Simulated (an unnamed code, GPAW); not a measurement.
# TePtS (model structure): what the settings do to the optical spectrum

Aim: to see which settings the spectrum of TePtS (model structure) depends on. The cell was made here by substitution or stacking, whether or not such a phase is known. The cell is first relaxed with the unnamed code.

Program: GPAW 26.7.0. Level of theory: DFT, revPBE, plane-wave PAW (GPAW data sets), scalar-relativistic, RPA, optical limit. Results are calculated unless marked as measured.

## 1. Set-up

The cell holds 3 atoms: 1 Pt, 1 Te and 1 S. Its edges and angles: a = 3.774 Å, b = 3.774 Å, c = 28.936 Å, α = 90.0°, β = 90.0°, γ = 120.0°. All Se replaced by S in a single layer of TePtSe. Vacuum lies along c. The height across the vacuum is the one that the program set for its solve, not the one typed.

## 2. Relaxation

The structure was built or cut out here, so it is relaxed before any spectrum is computed.

This step: DFT, revPBE, plane-wave PAW, default files, scalar-relativistic, relaxation (unnamed code).

File input.yaml:

```yaml
crystal:
  lattice:
    - [3.7737752473, -2.9e-09, 0.0]
    - [-1.8868876212, 3.2681852338, 0.0]
    - [0.0, 0.0, 18.65900517]
  atoms:
    - { symbol: Pt, position: [0.3333333333, 0.6666666667, 0.50311653] }
    - { symbol: Te, position: [0.0, 0.0, 0.4311888] }
    - { symbol: S, position: [0.6666666667, 0.3333333333, 0.5688112] }
  periodic: [true, true, false]
kpoints:
  mp_grid: { grid: [7, 7, 1] }
scf:
  occupations: { method: fermi_dirac, width: 0.05 }
hamiltonian:
  xc: revpbe
output:
  forces: true
  stress: true
relax:
  f_tol: 0.02
  max_steps: 50
  cell: {}
```

On the command line:

```bash
$ dft run input.yaml --threads 1 --pin off --max-ram 4096MiB --backend cpu --events-out ev --progress --plain --runs-dir out
```

Numbers of over 12 decimals in the logs are rounded to 6 here.

The log of the run:

```text
[...]
F+E_penalty+E_count = -20424.55528416 eV   max|allowed force component| = 5.098e-4 eV/Å   (the final SCF, on the basis selected at the relaxed cell)
  cell:  # Å, volume = 368.4629 Å³
    - [3.834545, -2.910636125099325e-9, 0]
    - [-1.917273, 3.320814, 0]
    - [0, 0, 28.935794]
  atoms:
    - { symbol: Pt, position: [0.333333, 0.666667, 0.325857] }
    - { symbol: Te, position: [-4.686863400718601e-19, -4.686863400718597e-19, 0.276397] }
    - { symbol: S, position: [0.666667, 0.333333, 0.367019] }
[key lines of the parts left out:]
SCF converged after 9 iterations
Free energy (F): -20424.555284 eV
Fermi energy:    -4.946389 eV
P = ½ c Tr σ = 0.0076 N/m
```

Elapsed: 55 s, on 1 thread of Arm Neoverse V1, shared host; peak memory 0.49 GiB.

With the open boundary the program solves in a cell lengthened to 28.9 Å along the normal; volumes below are of that cell.

Step by step:

```
step  energy less that of the first step (eV)  largest force component (eV/Å)  volume (Å³)
   1                                   0.0000                          1.4061       356.88
   2                                   0.0174                          1.3157       368.17
   3                                  -0.0999                          0.3225       368.72
   4                                  -0.1038                          0.0529       367.66
   5                                  -0.1040                          0.0077       368.03
   6                                  -0.1040                          0.0007       368.46
  7*                                  -0.1045                          0.0005       368.46
```

Relaxation steps marked * repeat the geometry before them on a plane-wave basis chosen anew for their cell, so energy and pressure can jump there. Relaxation step 2 was tried and not accepted.

Forces are held to the 6 operations that the run works with; a distortion that breaks them can't arise in this run.

| cell as run | before | after | change |
| --- | --- | --- | --- |
| a (Å) | 3.774 | 3.835 | +1.6 % |
| b (Å) | 3.774 | 3.835 | +1.6 % |

The atoms that moved most (Å, along periodic axes as changes of fractional coordinates times the final cell, across vacuum about the mean position):

| atom | dx | dy | dz | length |
| --- | --- | --- | --- | --- |
| Te2 | 0.000 | 0.000 | -0.048 | 0.048 |
| Pt1 | 0.000 | 0.000 | 0.041 | 0.041 |
| S3 | 0.000 | 0.000 | 0.007 | 0.007 |

The relaxed structure:

```xyz
3
Lattice="3.8345 0.0000 0.0000 -1.9173 3.3208 0.0000 0.0000 0.0000 28.9358" Properties=species:S:1:pos:R:3
Pt    0.0000    2.2139    9.4289
Te    0.0000    0.0000    7.9978
S     1.9173    1.1069   10.6200
```

The relaxation ends with a largest force component of 5.1e-4 eV/Å.

## 3. Ground state

The self-consistent density comes first; it also tells whether there is a gap, which decides the occupations and the need for a Drude term.

This step: DFT, revPBE, plane-wave PAW (GPAW data sets), scalar-relativistic, ground state (GPAW 26.7.0).

The cell differs from the one that the last finished run ended in (c 28.936 → 18.659 Å).

File gs.py:

```python
from ase import Atoms
from ase.dft.bandgap import bandgap
from gpaw import GPAW, PW, FermiDirac

atoms = Atoms(['Pt', 'Te', 'S'],
              cell=[[3.834545381769, -0.000000002893, 0.000000000000],
                    [-1.917272688379, 3.320813714023, 0.000000000000],
                    [0.000000000000, 0.000000000000, 18.659005170000]],
              scaled_positions=[[0.333333333333, 0.666666666667, 0.506434277800],
                                [1.000000000000, 1.000000000000, 0.429733295500],
                                [0.666666666667, 0.333333333333, 0.570266704500]],
              pbc=[True, True, False])
atoms.calc = GPAW(mode=PW(400), xc='revPBE', kpts={'size': (7, 7, 1), 'gamma': True},
                  occupations=FermiDirac(0.05), maxiter=150, txt='gs.txt')
print('energy (eV)', atoms.get_potential_energy())
print('Fermi level (eV)', atoms.calc.get_fermi_level())
print('valence electrons', atoms.calc.get_number_of_electrons())
print('gap (eV)', bandgap(atoms.calc, output=None)[0])
print('direct gap (eV)', bandgap(atoms.calc, direct=True, output=None)[0])
atoms.calc.write('gs.gpw')
```

On the command line:

```bash
$ OMP_NUM_THREADS=1 python gs.py
```

The log of the run:

```text
__  _  _
 | _ |_)|_||  |
 |__||  | ||/\| - 26.7.0

Versions:
  Python: 3.12.14
  ASE:    3.29.0
  Numpy:  2.5.5
  Scipy:  1.18.1
  Libxc:  7.0.0

Input parameters:
  mode=PW(ecut=400.0),
  kpts=MonkhorstPack(size=(7, 7, 1), gamma=True),
  maxiter=150,
  occupations=Occupations(name='fermi-dirac', width=0.05, fixmagmom=False),
  xc=XC(name='revPBE')

Diagonalizing LCAO Hamiltonian
Converting LCAO to pw mode

[...]
|         18 |         3.391 |     0.000 |
|         19 |         3.752 |     0.000 |

Gap: 0.991 eV
Transition (v -> c):
  (s=0, k=2, n=13, [0.29, -0.14, 0.00]) -> (s=0, k=6, n=14, [0.43, 0.29, 0.00])
Direct/indirect transitions are different
Direct gap: 1.401 eV
Transition at: (s=0, k=2, n=13, [0.29, -0.14, 0.00])
vacuum-level: 3.480  # V

--- standard output ---
energy (eV) -13.489778
Fermi level (eV) -1.462840
valence electrons 28.0
gap (eV) 0.990913
direct gap (eV) 1.401158
[key lines of the parts left out:]
Converged in 16 steps
Free energy:     -13.489786
dipole moment: (-25.186938, 14.541624, -0.145503)  # |e|*Ang
```

Read-outs, printed or worked out from the files:

* energy: -13.49 eV
* Fermi energy: -1.463 eV
* gap on the k-mesh: 0.9909 eV
* direct gap on the mesh: 1.401 eV
* electrons: 28

There is a gap, 0.99 eV on this mesh (points off the mesh can give less), so no carriers' term is needed.

## 4. Bands for the response

The response needs many more empty bands than the density does.

This step: DFT, revPBE, plane-wave PAW (GPAW data sets), scalar-relativistic, bands at fixed density (GPAW 26.7.0).

File nscf.py:

```python
from ase.dft.bandgap import bandgap
from gpaw import GPAW, FermiDirac

calc = GPAW('gs.gpw').fixed_density(kpts={'size': (24, 24, 1), 'gamma': True}, nbands=59, convergence={'bands': 53},
                                    occupations=FermiDirac(0.001), txt='nscf.txt')
print('gap (eV)', bandgap(calc, output=None)[0])
print('direct gap (eV)', bandgap(calc, direct=True, output=None)[0])
print('top band over the Fermi level (eV)', min(calc.get_eigenvalues(kpt=k)[52] for k in range(len(calc.get_ibz_k_points()))) - calc.get_fermi_level())
calc.write('full.gpw', mode='all')
```

On the command line:

```bash
$ OMP_NUM_THREADS=1 python nscf.py
```

The log of the run:

```text
Diagonalizing LCAO Hamiltonian
Converting LCAO to pw mode
convergence criteria:
- Maximum integral of absolute [eigenst]ate change: 4e-08 eV^2 / valence electron
maximum number of iterations: 150

SCF iterations
|iter     |      energy | eigst |  dens |
|iter:   1||             | +3.43 |       |
|iter:   2||             | +2.06 |       |
|iter:   3||             | +1.11 |       |
[...]
|iter:  13||             | -6.42 |       |
|iter:  14||             | -6.95 |       |
|iter:  15||             | -7.40c|       |
SCF steps: 15
  __  _  _
 | _ |_)|_||  |
 |__||  | ||/\| - 26.7.0

Versions:
  Python: 3.12.14
  ASE:    3.29.0
  Numpy:  2.5.5
  Scipy:  1.18.1
  Libxc:  7.0.0

Input parameters:
  mode=PW(ecut=400.0),
  convergence={'bands': 53},
  gpts=array([18, 18, 90]),
  kpts=MonkhorstPack(size=(24, 24, 1), gamma=True),
  maxiter=150,
  nbands=59,
  occupations=Occupations(name='fermi-dirac', width=0.001, fixmagmom=False),
  parallel={},
  xc=XC(name='revPBE')

--- standard output ---
gap (eV) 0.913421
direct gap (eV) 1.227095
top band over the Fermi level (eV) 17.475196
```

Read-outs, printed or worked out from the files:

```
gap on the k-mesh      : 0.9134 eV
direct gap on the mesh : 1.227 eV
```

## 5. Dielectric function, RPA

Transitions between filled and empty bands, summed over the zone, give the optical response, so mesh, band count and broadening shape it.

The induced potential is part of this response.

This step: DFT, revPBE, plane-wave PAW (GPAW data sets), scalar-relativistic, RPA, optical limit (GPAW 26.7.0).

File df.py:

```python
from gpaw.response.df import DielectricFunction

df = DielectricFunction('full.gpw', frequencies={'type': 'nonlinear', 'domega0': 0.03, 'omega2': 8},
                        ecut=50,
                        eta=0.05,
                        nbands=53,
                        truncation='2D',
                        txt='df.txt')
for direction in ['x', 'z']:
    df.get_polarizability(xc='RPA', direction=direction, filename=f'df_{direction}.csv')
```

On the command line:

```bash
$ OMP_NUM_THREADS=1 python df.py
```

The log of the run:

```text
Using integrator: PointIntegrator
NonLinearFrequencyDescriptor(from 0.000 to 72.933 eV, 510 points)
Nonperiodic BCs:  [False False  True]
Using integrator: PointIntegrator
NonLinearFrequencyDescriptor(from 0.000 to 72.933 eV, 510 points)
Nonperiodic BCs:  [False False  True]

Calculating chi0 body with:
    Ground state adapter containing:
    Number of spins: 1
    Number of kpoints: 576
    Number of irreducible kpoints: 61
    Number of completely occupied states: 14
    Number of partially occupied states: 14

    Linear response parametrization:
    q_c: [0.0, 0.0, 0.0]
[...]
Calculating chi0 optical extensions with:
    Ground state adapter containing:
    Number of spins: 1
    Number of kpoints: 576
    Number of irreducible kpoints: 61
    Number of completely occupied states: 14
    Number of partially occupied states: 14

    Linear response parametrization:
    Number of frequency points: 510
    Planewave cutoff: 50.0
    Number of bands: 53
    Number of planewaves: 189
    Broadening (eta): 0.05
Integrating chi0 head and wings.

Symmetries of q_c:
    Direct symmetries (Uq -> q): 6
    Indirect symmetries (TUq -> q): 6
In total 12 allowed symmetries.

61 groups of equivalent kpoints. 89.409722% reduction.

Integral kind: spectral function wings
```

Numbers from this step:

| Item | Value |
| --- | --- |
| static polarisability along x | 7.896 Å |

The absorbance of the free sheet, E ∥ x has structure finer than the step of the table below, so its rows give means over 0.5 eV, whole bins alone (the curve runs from 0 to 17.4 eV). Peaks (eV: height): 1.66: 11.3, 2.74: 12.9, 2.98: 12.9, 3.59: 8.68, 5.97: 16.5, 6.82: 14.6, 11.10: 9.81.

Sum at mesh points, not converged in k; values under the direct gap are tails of Lorentzian lines. Absorbance of the free sheet, E ∥ x against photon energy; means over each step:

```csv
photon energy (eV),"absorbance of the free sheet, E ∥ x (%)"
0.5,0.0491
1.0,1.23
1.5,9.05
2.0,9.71
2.5,9.37
3.0,11.1
3.5,7.82
4.0,6.39
4.5,6.64
5.0,5.70
5.5,11.2
6.0,15.2
6.5,12.2
7.0,9.18
7.5,5.75
8.0,4.88
8.5,4.62
9.0,5.85
9.5,6.12
10.0,5.30
10.5,6.89
11.0,8.64
11.5,7.71
12.0,6.83
12.5,6.29
13.0,5.93
13.5,5.25
14.0,4.85
14.5,4.90
15.0,4.78
15.5,4.60
16.0,4.12
16.5,3.79
17.0,3.17
```

## 6. Local-field cutoff, 20 eV

The size of the dielectric matrix is changed.

File df.py:

```python
from gpaw.response.df import DielectricFunction

df = DielectricFunction('full.gpw', frequencies={'type': 'nonlinear', 'domega0': 0.03, 'omega2': 8},
                        ecut=20,
                        eta=0.05,
                        nbands=53,
                        truncation='2D',
                        txt='df.txt')
for direction in ['z']:
    df.get_polarizability(xc='RPA', direction=direction, filename=f'df_{direction}.csv')
```

On the command line:

```bash
$ OMP_NUM_THREADS=1 python df.py
```

The log of the run:

```text
Using integrator: PointIntegrator
NonLinearFrequencyDescriptor(from 0.000 to 72.933 eV, 510 points)
Nonperiodic BCs:  [False False  True]
Using integrator: PointIntegrator
NonLinearFrequencyDescriptor(from 0.000 to 72.933 eV, 510 points)
Nonperiodic BCs:  [False False  True]

Calculating chi0 body with:
    Ground state adapter containing:
    Number of spins: 1
    Number of kpoints: 576
    Number of irreducible kpoints: 61
    Number of completely occupied states: 14
    Number of partially occupied states: 14

    Linear response parametrization:
    q_c: [0.0, 0.0, 0.0]
[...]
Calculating chi0 optical extensions with:
    Ground state adapter containing:
    Number of spins: 1
    Number of kpoints: 576
    Number of irreducible kpoints: 61
    Number of completely occupied states: 14
    Number of partially occupied states: 14

    Linear response parametrization:
    Number of frequency points: 510
    Planewave cutoff: 20.0
    Number of bands: 53
    Number of planewaves: 55
    Broadening (eta): 0.05
Integrating chi0 head and wings.

Symmetries of q_c:
    Direct symmetries (Uq -> q): 6
    Indirect symmetries (TUq -> q): 6
In total 12 allowed symmetries.

61 groups of equivalent kpoints. 89.409722% reduction.

Integral kind: spectral function wings
```

The local-field cutoff is low, so local fields may not be converged.

The Im polarisability per area has structure finer than the step of the table below, so its rows give means over 0.5 eV, whole bins alone (the curve runs from 0 to 17.4 eV). Peaks (eV: height): base run 12.10: 0.278, 17.17: 0.471; local-field cutoff, 20 eV 12.10: 0.256, 17.17: 0.491.

The runs together. Table of Im polarisability per area by photon energy; means over each step:

```csv
photon energy (eV),base run (Å),"local-field cutoff, 20 eV (Å)"
0.5,4.1e-4,4.1e-4
1.0,0.00193,0.00209
1.5,0.0137,0.0147
2.0,0.0482,0.0490
2.5,0.0439,0.0418
3.0,0.0266,0.0252
3.5,0.0334,0.0342
4.0,0.0526,0.0527
4.5,0.0420,0.0415
5.0,0.0476,0.0462
5.5,0.0733,0.0723
6.0,0.113,0.110
6.5,0.111,0.105
7.0,0.106,0.104
7.5,0.124,0.130
8.0,0.142,0.135
8.5,0.131,0.124
9.0,0.118,0.109
9.5,0.158,0.146
10.0,0.157,0.140
10.5,0.156,0.145
11.0,0.165,0.152
11.5,0.185,0.174
12.0,0.244,0.230
12.5,0.244,0.218
13.0,0.253,0.221
13.5,0.261,0.231
14.0,0.228,0.203
14.5,0.213,0.191
15.0,0.255,0.249
15.5,0.296,0.299
16.0,0.353,0.353
16.5,0.432,0.414
17.0,0.428,0.432
```

## 7. Another setting tried

In this try the input is made faulty on purpose, to show what that does.

File df.py:

```python
from gpaw.response.df import DielectricFunction

df = DielectricFunction('full.gpw', frequencies={'type': 'nonlinear', 'domega0': 0.03, 'omega2': 8},
                        ecut=50,
                        eta=0.05,
                        nbands=53,
                        txt='df.txt')
for direction in ['z']:
    df.get_dielectric_function(xc='RPA', direction=direction, filename=f'df_{direction}.csv')
```

On the command line:

```bash
$ OMP_NUM_THREADS=1 python df.py
```

The log of the run:

```text
Using integrator: PointIntegrator
NonLinearFrequencyDescriptor(from 0.000 to 72.933 eV, 510 points)
Nonperiodic BCs:  [False False  True]
Using integrator: PointIntegrator
NonLinearFrequencyDescriptor(from 0.000 to 72.933 eV, 510 points)
Nonperiodic BCs:  [False False  True]

Calculating chi0 body with:
    Ground state adapter containing:
    Number of spins: 1
    Number of kpoints: 576
    Number of irreducible kpoints: 61
    Number of completely occupied states: 14
    Number of partially occupied states: 14

    Linear response parametrization:
    q_c: [0.0, 0.0, 0.0]
    Number of frequency points: 510
    Planewave cutoff: 50.0
    Number of bands: 53
    Number of planewaves: 189
    Broadening (eta): 0.05

Integrating chi0 body.

Symmetries of q_c:
    Direct symmetries (Uq -> q): 6
    Indirect symmetries (TUq -> q): 6
In total 12 allowed symmetries.

61 groups of equivalent kpoints. 89.409722% reduction.

Integral kind: spectral function

Calculating chi0 optical extensions with:
    Ground state adapter containing:
    Number of spins: 1
    Number of kpoints: 576
    Number of irreducible kpoints: 61
    Number of completely occupied states: 14
    Number of partially occupied states: 14

    Linear response parametrization:
    Number of frequency points: 510
    Planewave cutoff: 50.0
    Number of bands: 53
    Number of planewaves: 189
    Broadening (eta): 0.05
Integrating chi0 head and wings.

Symmetries of q_c:
    Direct symmetries (Uq -> q): 6
    Indirect symmetries (TUq -> q): 6
In total 12 allowed symmetries.

61 groups of equivalent kpoints. 89.409722% reduction.

Integral kind: spectral function wings
```

The run finished. A setting was moved off its sound value on purpose, so it serves as a test and not as the result.

The fault put into the input: no Coulomb truncation for a sheet.

The base run's input doesn't have this fault.

(Part 1 of 2 ends here.)

[Machine, clock and banner lines and Python warnings are left out of the logs.]

[Logs are printed without paths, hosts, clocks, repeated set-up lines and the standing remarks that a program may print on its own settings, such as how far it seeks lower states.]

[Hosts, paths, dates, database ids (printed as entryN), source tags and the programs' standing remarks are cut or masked in the printed files.]
